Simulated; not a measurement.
## Magnetocrystalline anisotropy of FeBiO3

Wanted: the anisotropy energy of FeBiO3 on more than one mesh.

Method: PBEsol; plane-wave spin-polarised DFT, collinear, default PAW files, self-consistent single point.

## (1) Starting point

Symmetry: R3c, No. 161, trigonal system. Conventional cell: a = 5.588 Å, b = 5.588 Å, c = 13.867 Å, α = 90.00°, β = 90.00°, γ = 120.00°. Nearest to Fe lie 6 O at 1.94 to 2.12 Å. Nearest to Bi lie 6 O at 2.31 to 2.52 Å. Nearest to O lie 2 Fe at 1.94 to 2.12 Å and 2 Bi at 2.31 to 2.52 Å. Farther neighbours and most contacts between anions are not listed.

## (2) Self-consistent state

The anisotropy is taken about the antiferromagnetic state from the start «antiferro +−», the lowest with moments of 4 typed orders that finished; other orders were not tried. Wavevectors q are in fractions of the reciprocal vectors of the smallest cell of the crystal, not of the conventional one.

input.yaml reads:

```yaml
crystal:
  lattice:
    - [2.7938, 1.6130011821, 4.6223333333]
    - [-2.7938, 1.6130011821, 4.6223333333]
    - [0.0, -3.2260023641, 4.6223333333]
  atoms:
    - { symbol: Fe, position: [0.2212, 0.2212, 0.2212], spin: 4.0 }
    - { symbol: Fe, position: [0.7212, 0.7212, 0.7212], spin: -4.0 }
    - { symbol: Bi, position: [0.0, 0.0, 0.0] }
    - { symbol: Bi, position: [0.5, 0.5, 0.5] }
    - { symbol: O, position: [0.3973, 0.5233, 0.9423] }
    - { symbol: O, position: [0.9423, 0.3973, 0.5233] }
    - { symbol: O, position: [0.5233, 0.9423, 0.3973] }
    - { symbol: O, position: [0.4423, 0.0233, 0.8973] }
    - { symbol: O, position: [0.0233, 0.8973, 0.4423] }
    - { symbol: O, position: [0.8973, 0.4423, 0.0233] }
magnetization:
  spin_polarized: true
kpoints:
  mp_grid: { grid: [8, 8, 8] }
hamiltonian:
  xc: pbesol
scf:
  occupations: { method: fermi_dirac, width: 0.05 }
  lower_state_search: "off"
checkpoint:
  write: ground.run
  compress: false
  write_wavefunctions: false
  write_every: 100000
```

Started as:

```sh
dft run input.yaml --threads 8 --pin off --max-ram 15360MiB --backend cpu --events-out ev --progress --plain --runs-dir out
```

Numbers of over 12 decimals in the logs are rounded to 6 here.

The log of the run:

```text
Engine: dft, aarch64-unknown-linux-gnu
Pseudopotentials: kind: paw
Pseudopotential: Fe, paw, valence charge 16, recommended cutoff 420 eV (normal), Fe.paw
Pseudopotential: Bi, paw, valence charge 15, recommended cutoff 420 eV (normal), Bi.paw
Pseudopotential: O, paw, valence charge 6, recommended cutoff 420 eV (normal), O.paw
Functional definition: PBEsol
  exchange = pbesol_x
  correlation = pbesol_c
Crystal: 10 atoms, lattice volume = 124.981 Å³
Basis set: ecut = 420 eV, 2427 PW (Γ)
Bands: 64, of which v1, the nominal top of the filled ones, is band 49 counted from 1 (48 counted from 0)
Symmetry: 3 space group operations
Space group: R3 (ITA 146), of the structure as read, at distance tolerance 5.0e-5 Å
Magnetic group: BNS 161.71 (UNI 1301), of the structure as read, at distance tolerance 5.0e-5 Å
k-points: 90 of 512 (time reversal used)
Non-local potential: Fe, projectors of the file, l = 0: 3, l = 1: 2, l = 2: 3, l = 3: 1
Non-local potential: Bi, projectors of the file, l = 0: 2, l = 1: 2, l = 2: 2, l = 3: 2
Non-local potential: O, projectors of the file, l = 0: 2, l = 1: 2, l = 2: 1
PAW form: soft (Blöchl's): semilocal exchange-correlation on the pseudo side does not see the compensation charge
PAW frozen core: Fe, regenerated for the run's functional, and the local potential with it (the file was generated under x = pbe(κ = 0.804, μ = 0.219515), c = pbe(β = 0.066725))
PAW frozen core: Bi, regenerated for the run's functional, and the local potential with it (the file was generated under x = pbe(κ = 0.804, μ = 0.219515), c = pbe(β = 0.066725))
PAW frozen core: O, regenerated for the run's functional, and the local potential with it (the file was generated under x = pbe(κ = 0.804, μ = 0.219515), c = pbe(β = 0.066725))
PAW one-centre angular grid: Fe, 590 points (default); XC on 64 Gauss nodes
PAW one-centre angular grid: Bi, 590 points (default); XC on 64 Gauss nodes
PAW one-centre angular grid: O, 110 points (default); XC on 64 Gauss nodes
Initial density: superposition of atomic densities (chi_scale 0.1, normalization cell, long waves kept (reshape's long-wave potential 0.01 eV rms))
Starting moments: Σ|m| = 8 μB on 2 of 10 sites
Starting magnetic order: altermagnet, g-wave, bulk spin-momentum locking; spin-degenerate planes through Γ normal to [0 1 -1], [1 -1 0], [1 0 -1] of the run's lattice
Initial wavefunctions: pseudopotential atomic-orbital guess
Functional: x = pbesol(κ = 0.804, μ = 0.123457), c = pbesol(β = 0.046)
SCF iter   1: F=—  HF=-36749.831865 eV  |F-HF|=—  |Δ(HF+E_count)|=         —  Δρ=1.65e-1 (↑1.65e-1 ↓1.65e-1)  dr2=9.56e1  dr2_m=1.07e1  M=-0.000 μB ∫|m|=3.825 μB  β_m=0.30  ethr=3.10e-3  ⟨swp⟩=6.0  Hψ=41477  notcnv=0  defer=62
preconditioner: auto → Kerker (q_TF=auto, 2.620 Å⁻¹)  [metal: Δε(μ)=0.004 eV  Ē_g=15.335 eV  σ=0.050 eV  W_gap=0.02  n_scr=32 (ndim 8)  ℏωp=30.1 eV  f_vac=0.000  D(μ)=7.99/eV (n_scr^D=64)]
spin=Collinear: Kerker preconditioning applied to the charge; magnetization (m = ρ↑ − ρ↓) channel mixes plain (no charge-response kernel on spin).
SCF iter   2: F=—  HF=-36747.294624 eV  |F-HF|=—  |Δ(HF+E_count)|=    2.54e0  Δρ=7.36e-2 (↑7.36e-2 ↓7.36e-2)  dr2=1.75e1  dr2_m=7.37e-1  M=0.000 μB ∫|m|=8.630 μB  β_m=0.30  ethr=3.10e-3  ⟨swp⟩=4.0  Hψ=27918  notcnv=0  defer=720
preconditioner: auto → Resta (q_TF=auto, 2.620 Å⁻¹)  ε∞=4.5  [insulator: Δε(μ)=0.938 eV  Ē_g=15.984 eV  σ=0.050 eV  W_gap=1.00  n_scr=32 (ndim 8)  ℏωp=30.1 eV  f_vac=0.000  D(μ)=0.00/eV (n_scr^D=0)  ε∞_Penn≈4.5]
spin=Collinear: Resta preconditioning applied to the charge; magnetization (m = ρ↑ − ρ↓) channel mixes plain (no charge-response kernel on spin).
SCF iter   3: F=—  HF=-36744.400958 eV  |F-HF|=—  |Δ(HF+E_count)|=    2.89e0  Δρ=3.71e-2 (↑3.71e-2 ↓3.71e-2)  dr2=4.07e0  dr2_m=2.73e-1  M=-0.000 μB ∫|m|=8.347 μB  β_m=0.30  ethr=3.10e-3  ⟨swp⟩=3.0  Hψ=24780  notcnv=0  defer=718
Mixer restart at iter 3: flushing history
spin-set hold released at iteration 3 (the charge has settled, or the pull on large starting moments outlasts its swing): the magnetisation degrees of freedom join the quasi-Newton model from the next iteration; the mixer history was flushed
SCF iter   4: F=—  HF=-36743.944109 eV  |F-HF|=—  |Δ(HF+E_count)|=   4.57e-1  Δρ=1.40e-2 (↑1.40e-2 ↓1.40e-2)  dr2=5.88e-1  dr2_m=4.49e-2  M=-0.000 μB ∫|m|=7.921 μB  β_m=0.32  ethr=3.10e-3  ⟨swp⟩=2.2  Hψ=18397  notcnv=0  defer=718
SCF iter   5: F=—  HF=-36743.973573 eV  |F-HF|=—  |Δ(HF+E_count)|=   2.95e-2  Δρ=1.11e-2 (↑1.11e-2 ↓1.11e-2)  dr2=3.14e-1  dr2_m=3.16e-2  M=0.000 μB ∫|m|=8.039 μB  β_m=0.61  ethr=6.00e-4  ⟨swp⟩=2.0  Hψ=11969  notcnv=0  defer=718
SCF iter   6: F=—  HF=-36744.045570 eV  |F-HF|=—  |Δ(HF+E_count)|=   7.20e-2  Δρ=2.37e-3 (↑2.37e-3 ↓2.27e-3)  dr2=1.73e-2  dr2_m=2.03e-3  M=-0.000 μB ∫|m|=8.127 μB  β_m=0.72  ethr=3.20e-4  ⟨swp⟩=3.0  Hψ=21604  notcnv=0  defer=718
SCF iter   7: F=—  HF=-36744.045546 eV  |F-HF|=—  |Δ(HF+E_count)|=   2.43e-5  Δρ=9.02e-4 (↑9.02e-4 ↓5.10e-4)  dr2=2.17e-3  dr2_m=8.90e-5  M=0.000 μB ∫|m|=8.110 μB  β_m=0.76  ethr=1.77e-5  ⟨swp⟩=2.3  Hψ=17431  notcnv=0  defer=718
SCF iter   8: F=—  HF=-36744.046490 eV  |F-HF|=—  |Δ(HF+E_count)|=   9.44e-4  Δρ=1.64e-3 (↑1.16e-3 ↓1.64e-3)  dr2=1.00e-2  dr2_m=2.68e-4  M=-0.000 μB ∫|m|=8.110 μB  β_m=0.55  ethr=2.21e-6  ⟨swp⟩=2.0  Hψ=20680  notcnv=0  defer=718  recentre
SCF iter   9: F=—  HF=-36744.045800 eV  |F-HF|=—  |Δ(HF+E_count)|=   6.91e-4  Δρ=5.97e-4 (↑5.97e-4 ↓3.57e-4)  dr2=1.16e-3  dr2_m=3.18e-5  M=0.000 μB ∫|m|=8.112 μB  β_m=0.56  ethr=2.21e-6  ⟨swp⟩=2.0  Hψ=19749  notcnv=0  defer=718
SCF iter  10: F=—  HF=-36744.045829 eV  |F-HF|=—  |Δ(HF+E_count)|=   2.88e-5  Δρ=6.89e-5 (↑6.08e-5 ↓6.89e-5)  dr2=2.23e-5  dr2_m=5.24e-7  M=0.000 μB ∫|m|=8.116 μB  β_m=0.67  ethr=1.18e-6  ⟨swp⟩=1.5  Hψ=11352  notcnv=0  defer=718
SCF iter  11: F=—  HF=-36744.045834 eV  |F-HF|=—  |Δ(HF+E_count)|=   4.80e-6  Δρ=4.94e-5 (↑4.80e-5 ↓4.94e-5)  dr2=5.27e-6  dr2_m=1.34e-6  M=-0.000 μB ∫|m|=8.117 μB  β_m=0.84  ethr=2.28e-8  ⟨swp⟩=2.2  Hψ=15507  notcnv=0  defer=718
SCF iter  12: F=—  HF=-36744.045834 eV  |F-HF|=—  |Δ(HF+E_count)|=   9.87e-7  Δρ=1.23e-5 (↑1.05e-5 ↓1.23e-5)  dr2=4.12e-7  dr2_m=4.31e-8  M=0.000 μB ∫|m|=8.117 μB  β_m=0.83  ethr=5.37e-9  ⟨swp⟩=2.5  Hψ=15090  notcnv=0  defer=718
SCF iter  13: F=-36744.045834 eV  HF=-36744.045835 eV  |F-HF|=4.91e-8  |Δ(HF+E_count)|=   8.86e-9  Δρ=4.74e-6 (↑4.74e-6 ↓3.98e-6)  dr2=6.32e-8  dr2_m=5.97e-9  M=0.000 μB ∫|m|=8.117 μB  ethr=1.02e-10  ⟨swp⟩=3.0  Hψ=25131  notcnv=0
SCF 1 converged in 13 iterations: F = -36744.045834 eV  dr2 = 6.32e-8
[...]
SCF converged after 13 iterations
Magnetization: 0.0000 μB (49.0000 up, 49.0000 down)
Absolute magnetization: 8.1207 μB (∫|ρ↑−ρ↓|, with the PAW one-centre terms)
Spin contamination: 4.2870 ħ² per cell (⟨S²⟩ above its minimum at these occupations)
Per-site moments (μB) at R_I (Å): [(3.428091, 0.800405), (-3.428084, 0.800405), (-0.000672818, 0.954610), (0.000672645, 0.954610), (0.064986, 0.800405), (0.064986, 0.800405), (0.064986, 0.800405), (-0.064989, 0.800405), (-0.064989, 0.800405), (-0.064989, 0.800405)]
Free energy (F): -36744.045834 eV
Harris-Foulkes:  -36744.045835 eV  (|F-HF|=4.91e-8)
Internal energy: -36744.045793 eV  (E = F + TS)
E sigma→0 (E₀):  -36744.045814 eV
Entropy (-TS):   -0.000042 eV (-0.004 meV/atom)
Fermi energy:    11.849261 eV
--- Per-component energies (eV) ---
  E_band       = -741.912718
  E_kinetic    = 2320.828773
  E_local      = -10012.563605  (includes V_loc(G=0)·N_el)
  E_nonlocal   = 1876.074503
  E_hartree    = 3799.485998
  E_xc         = -966.500465
  E_vxc        = -1144.536097  (∫ρ·V_xc dr)
  E_paw        = -24602.098396  (= ΣΔE_a)
  E_vpaw       = -1380.688582  (= ΣTr[D̂ρ^β])
  E_aug_tail   = 0.015520  (compensation charges beyond the density's cutoff)
  E_ewald      = -9160.037755
  E_core_change = 0.749635  (= ΣΔE_core)
  E_smearing   = -0.000042  (= −TS)
  E_closure    = -0.000000  (closes the sum)
  Σ components = -36744.045834   (vs F -36744.045834, Δ=0.00e0)
```

It took 29 s on 8 threads of Arm Neoverse V1, shared host; peak memory 1.3 GiB; 3.8 min of CPU time.

Site moment by atom:

```csv
atom,site moment (μB)
Fe1,3.43
Fe2,-3.43
Bi3,0.00
Bi4,0.00
O5,0.06
O6,0.06
O7,0.06
O8,-0.06
O9,-0.06
O10,-0.06
```

## (3) Anisotropy on a 8×8×8 mesh

Without spin–orbit coupling the computed energy does not depend on the moments' direction. This run adds it in second variation and turns the moments along several directions.

Edit input.yaml of step 2 so:

```diff
@@ -6,4 +6,4 @@
   atoms:
-    - { symbol: Fe, position: [0.2212, 0.2212, 0.2212], spin: 4.0 }
-    - { symbol: Fe, position: [0.7212, 0.7212, 0.7212], spin: -4.0 }
+    - { symbol: Fe, position: [0.2212, 0.2212, 0.2212], spin: 3.4 }
+    - { symbol: Fe, position: [0.7212, 0.7212, 0.7212], spin: -3.4 }
     - { symbol: Bi, position: [0.0, 0.0, 0.0] }
@@ -25,6 +25,8 @@
   lower_state_search: "off"
+output:
+  eigenstates:
+    nscf_kmesh: { grid: [8, 8, 8] }
+    top_band: c98
+    magnetocrystalline_anisotropy: {}
 checkpoint:
-  write: ground.run
-  compress: false
-  write_wavefunctions: false
-  write_every: 100000
+  read: ground.run
```

The log of the run:

```text
Warning: checkpoint.read: spin seed differs: saved …, current …; the loaded state replaces the seed-built initial guess (but the starting_ns of a DFT+U solve that opens without the state's occupation matrices), so the run may converge into the producing seed's basin, or, where the symmetry group that follows from this deck's starting moments and starting_ns does not hold the saved magnetisation, lose that magnetisation at its first build. Where atoms have moved since the state was saved, this difference can also decide whether moments are moved with them. A self-consistent run of this deck without the state starts from its starting moments and, under a DFT+U term, its starting_ns
[...]
Crystal: 10 atoms, lattice volume = 124.981 Å³
Basis set: ecut = 420 eV, 2427 PW (Γ)
Bands: 63, of which v1, the nominal top of the filled ones, is band 49 counted from 1 (48 counted from 0)
[... 1 set-up line left out ...]
[...]
k-points: 90 of 512 (time reversal used)
[...]
Stability of the state it starts from, as read at its close in the collinear treatment: not read negative (Ritz values of 1 − χ₀K, real part plus size of imaginary part, from 0.95 to 0.98, by its mixing steps under the symmetry group of the SCF that read it); its run was given moments
Starting moments: Σ|m| = 6.8 μB on 2 of 10 sites; this step starts from the density that it was given
[...]
iter 1 solved again at ethr=3.83e-8 eV; its pass at ethr=3.10e-3 eV (dr2=3.75e-5 eV) is discarded
[...]
SCF iter   2: F=-36744.045834 eV  HF=-36744.045834 eV  |F-HF|=2.05e-9  |Δ(HF+E_count)|=   3.84e-8  Δρ=1.31e-6 (↑1.31e-6 ↓1.14e-6)  dr2=7.66e-9  dr2_m=1.75e-10  M=-0.000 μB ∫|m|=8.117 μB  ethr=6.59e-11  ⟨swp⟩=7.2  Hψ=39200  notcnv=0
SCF 1 converged in 2 iterations: F = -36744.045834 eV  dr2 = 7.66e-9
[...]
NSCF: frozen V_eff on 90 k-points
Magnetocrystalline anisotropy: 0 of 90 k-points coupled
Magnetocrystalline anisotropy: 39 of 90 k-points coupled
Magnetocrystalline anisotropy: 78 of 90 k-points coupled
Magnetocrystalline anisotropy: 90 of 90 k-points coupled
SCF converged after 2 iterations
Magnetization: -0.0000 μB (49.0000 up, 49.0000 down)
Absolute magnetization: 8.1208 μB (∫|ρ↑−ρ↓|, with the PAW one-centre terms)
[...]
Per-site moments (μB) at R_I (Å): [(3.428114, 0.800405), (-3.428119, 0.800405), (-0.00067264, 0.954610), (0.000672798, 0.954610), (0.064986, 0.800405), (0.064986, 0.800405), (0.064986, 0.800405), (-0.064984, 0.800405), (-0.064984, 0.800405), (-0.064984, 0.800405)]
Free energy (F): -36744.045834 eV
[...]
Internal energy: -36744.045793 eV  (E = F + TS)
E sigma→0 (E₀):  -36744.045814 eV
Entropy (-TS):   -0.000042 eV (-0.004 meV/atom)
Fermi energy:    11.849329 eV
[...]
--- Band table (eV; the first three rows and the last of 180) ---
  k-point 0 ↑: bands = [... 45 lower, 9.7810, 10.2126, 10.8550, 10.8550, 12.3778, 12.3783, 12.3783, 14.4931, ... 10 higher]
  k-point 1 ↑: bands = [... 45 lower, 9.8639, 10.2657, 10.9184, 10.9659, 12.3608, 12.3872, 12.4627, 14.4046, ... 10 higher]
  k-point 2 ↑: bands = [... 45 lower, 9.9223, 10.3073, 11.0640, 11.1228, 12.3758, 12.4283, 12.5947, 14.2040, ... 10 higher]
  k-point 89 ↓: bands = [... 45 lower, 9.9685, 10.5962, 11.4333, 11.4333, 12.3090, 12.5143, 12.5143, 14.0296, ... 10 higher]
```

It took 2.9 min on 8 threads; peak memory 2.3 GiB.

This step gave:

| Item | Value |
| --- | --- |
| free energy | -36744.0458 eV |
| gap by band count | 0.8696 eV |
| symmetry operations | 3 |
| final state | antiferromagnetic |
| kernel scale | 1.025 |
| Goldstone residual | 0.01018 |
| uniaxial constants K1, K2 | -0.8726, -0.01121 meV |
| K1, K2 by tetrahedra | -0.8727, -0.01122 meV |

Force theorem, second variation; meV a cell from the first direction. Anisotropy, by row:

```csv
x,y,z,energy (meV),energy tetrahedra (meV),beyond first order (meV),spread (meV),spread tetrahedra (meV),on atom Fe1 (meV),on atom Fe2 (meV),on atom Bi3 (meV),on atom Bi4 (meV),on atom O5 (meV)
0,0,1,0,0,0.004558,0,0,0,0,0,0,0
0.866,0.5,0,-0.8838,-0.884,0.003486,0.1392,0.1393,-0.2751,-0.2751,-0.2577,-0.2577,-0.003726
0.6428,0.766,0,-0.8838,-0.884,0.003485,0.1388,0.1388,-0.2751,-0.2751,-0.2577,-0.2577,0.004211
0.342,0.9397,0,-0.8838,-0.884,0.003485,0.1379,0.1379,-0.2751,-0.2751,-0.2577,-0.2577,0.01445
0.6124,0.3535,0.7071,-0.4404,-0.4405,0.003899,0.08033,0.08037,-0.1361,-0.1361,-0.129,-0.129,0.01368
-0.6124,-0.3535,0.7071,-0.4378,-0.4379,0.003685,0.0801,0.08013,-0.1347,-0.1347,-0.1278,-0.1278,-0.01752
0.3535,0.6124,0.7071,-0.4391,-0.4392,0.003792,0.08021,0.08025,-0.1366,-0.1343,-0.1283,-0.1285,0.02961
```

Energies count from the first direction. The columns «spread» are the scatter between sub-meshes. A cell here is the cell of the run, with 10 atoms. «Beyond first order» is the run's estimate of what its approximation leaves out. The last columns give the parts found on single atoms (the first five of 10), which need not add up to the whole.

The directions spread over 0.884 meV a cell, the easiest of those tried, (0.87, 0.50, 0.00), lying 90° from the conventional c axis. The largest of the run's measures of uncertainty (scatter between sub-meshes where computed, gap between the sums, terms beyond first order) is 0.139 meV.

## (4) Anisotropy on a 6×6×6 mesh

Differences of this size are sensitive to the sampling, so the pass is repeated on another mesh.

Edit input.yaml of step 3 so:

```diff
@@ -27,3 +27,3 @@
   eigenstates:
-    nscf_kmesh: { grid: [8, 8, 8] }
+    nscf_kmesh: { grid: [6, 6, 6] }
     top_band: c98
```

The log of the run:

```text
[...]
Crystal: 10 atoms, lattice volume = 124.981 Å³
Basis set: ecut = 420 eV, 2427 PW (Γ)
Bands: 63, of which v1, the nominal top of the filled ones, is band 49 counted from 1 (48 counted from 0)
[... 1 set-up line left out ...]
[...]
k-points: 90 of 512 (time reversal used)
[...]
SCF iter   2: F=-36744.045834 eV  HF=-36744.045834 eV  |F-HF|=2.05e-9  |Δ(HF+E_count)|=   3.84e-8  Δρ=1.31e-6 (↑1.31e-6 ↓1.14e-6)  dr2=7.66e-9  dr2_m=1.75e-10  M=-0.000 μB ∫|m|=8.117 μB  ethr=6.59e-11  ⟨swp⟩=7.2  Hψ=39200  notcnv=0
SCF 1 converged in 2 iterations: F = -36744.045834 eV  dr2 = 7.66e-9
[...]
Magnetocrystalline anisotropy: 0 of 40 k-points coupled
Magnetocrystalline anisotropy: 40 of 40 k-points coupled
SCF converged after 2 iterations
Magnetization: -0.0000 μB (49.0000 up, 49.0000 down)
Absolute magnetization: 8.1208 μB (∫|ρ↑−ρ↓|, with the PAW one-centre terms)
[...]
Per-site moments (μB) at R_I (Å): [(3.428114, 0.800405), (-3.428119, 0.800405), (-0.00067264, 0.954610), (0.000672798, 0.954610), (0.064986, 0.800405), (0.064986, 0.800405), (0.064986, 0.800405), (-0.064984, 0.800405), (-0.064984, 0.800405), (-0.064984, 0.800405)]
Free energy (F): -36744.045834 eV
[...]
Internal energy: -36744.045793 eV  (E = F + TS)
E sigma→0 (E₀):  -36744.045814 eV
Entropy (-TS):   -0.000042 eV (-0.004 meV/atom)
Fermi energy:    11.849329 eV
[...]
--- Band table (eV; the first three rows and the last of 180) ---
  k-point 0 ↑: bands = [... 45 lower, 9.7810, 10.2126, 10.8550, 10.8550, 12.3778, 12.3783, 12.3783, 14.4931, ... 10 higher]
  k-point 1 ↑: bands = [... 45 lower, 9.8639, 10.2657, 10.9184, 10.9659, 12.3608, 12.3872, 12.4627, 14.4046, ... 10 higher]
  k-point 2 ↑: bands = [... 45 lower, 9.9223, 10.3073, 11.0640, 11.1228, 12.3758, 12.4283, 12.5947, 14.2040, ... 10 higher]
  k-point 89 ↓: bands = [... 45 lower, 9.9685, 10.5962, 11.4333, 11.4333, 12.3090, 12.5143, 12.5143, 14.0296, ... 10 higher]
```

Run time: 1.7 min. Hardware: 8 threads; peak memory 1.8 GiB.

Read from the output:

- free energy: -36744.0458 eV
- gap by band count: 0.8696 eV
- symmetry operations: 3
- final state: antiferromagnetic
- kernel scale: 1.025
- Goldstone residual: 0.01018
- uniaxial constants K1, K2: -0.8711, -0.01118 meV
- K1, K2 by tetrahedra: -0.8713, -0.01119 meV

Force theorem, second variation; meV a cell from the first direction. Anisotropy, by row:

```csv
x,y,z,energy (meV),energy tetrahedra (meV),beyond first order (meV),spread (meV),spread tetrahedra (meV),on atom Fe1 (meV),on atom Fe2 (meV),on atom Bi3 (meV),on atom Bi4 (meV),on atom O5 (meV)
0,0,1,0,0,0.004557,0,0,0,0,0,0,0
0.866,0.5,0,-0.8823,-0.8825,0.003483,2.603,2.603,-0.2752,-0.2752,-0.2568,-0.2568,-0.003716
0.6428,0.766,0,-0.8823,-0.8825,0.003482,2.601,2.601,-0.2752,-0.2752,-0.2568,-0.2568,0.004224
0.342,0.9397,0,-0.8823,-0.8825,0.003482,2.598,2.598,-0.2752,-0.2752,-0.2568,-0.2568,0.01446
0.6124,0.3535,0.7071,-0.4396,-0.4397,0.003897,1.423,1.423,-0.1362,-0.1362,-0.1286,-0.1286,0.01369
-0.6124,-0.3535,0.7071,-0.4371,-0.4372,0.003684,1.415,1.415,-0.1348,-0.1348,-0.1274,-0.1274,-0.01752
0.3535,0.6124,0.7071,-0.4384,-0.4384,0.003791,1.419,1.419,-0.1366,-0.1343,-0.1278,-0.1281,0.02961
```

The directions spread over 0.882 meV a cell, the easiest of those tried, (0.87, 0.50, 0.00), lying 90° from the conventional c axis. The largest of the run's measures of uncertainty (scatter between sub-meshes where computed, gap between the sums, terms beyond first order) is 2.60 meV.

## (5) Convergence

```csv
mesh,range of energies (meV a cell),"easiest, from c (°)",time
6×6×6,0.882,90,1.7 min
8×8×8,0.884,90,2.9 min
```

## (6) Summary of results

```yaml
easiest_direction_tried: (0.87, 0.50, 0.00) or (0.64, 0.77, 0.00) or (0.34, 0.94, 0.00)
angle_of_the_lowest_from_c: 90°
spread_of_the_directions_energies: 0.884 meV a cell
```

**Reading.** On the finest mesh the easiest of the directions tried lies 90° from the c axis, and turning to the hardest one tried costs 0.884 meV a cell of 10 atoms; the run's largest measure of uncertainty is 0.139 meV. Between the last two meshes the direction of the smeared sum stays and the size goes from 0.882 to 0.884 meV.

To bear in mind: The anisotropy comes from the force theorem. The anisotropy from dipole–dipole forces, which matters for large moments, is not included. The cell is a database entry; whether it is the phase that this substance takes at low temperature was not checked, so the results belong to this structure alone. The program's own search for lower states was off in the run that this rests on.

[Logs and program files are shortened in this print: banners, set-up blocks, solver, clock and traceback lines can be left out without a mark of their own.]

[Logs are printed without paths, hosts, clocks, repeated set-up lines and the standing remarks that a program may print on its own settings, such as how far it seeks lower states.]

[Hosts, paths, dates, database ids (printed as entryN), source tags and the programs' standing remarks are cut or masked in the printed files.]

[Where a cell is said to come from a database of computed structures, the database is the Materials Project.]
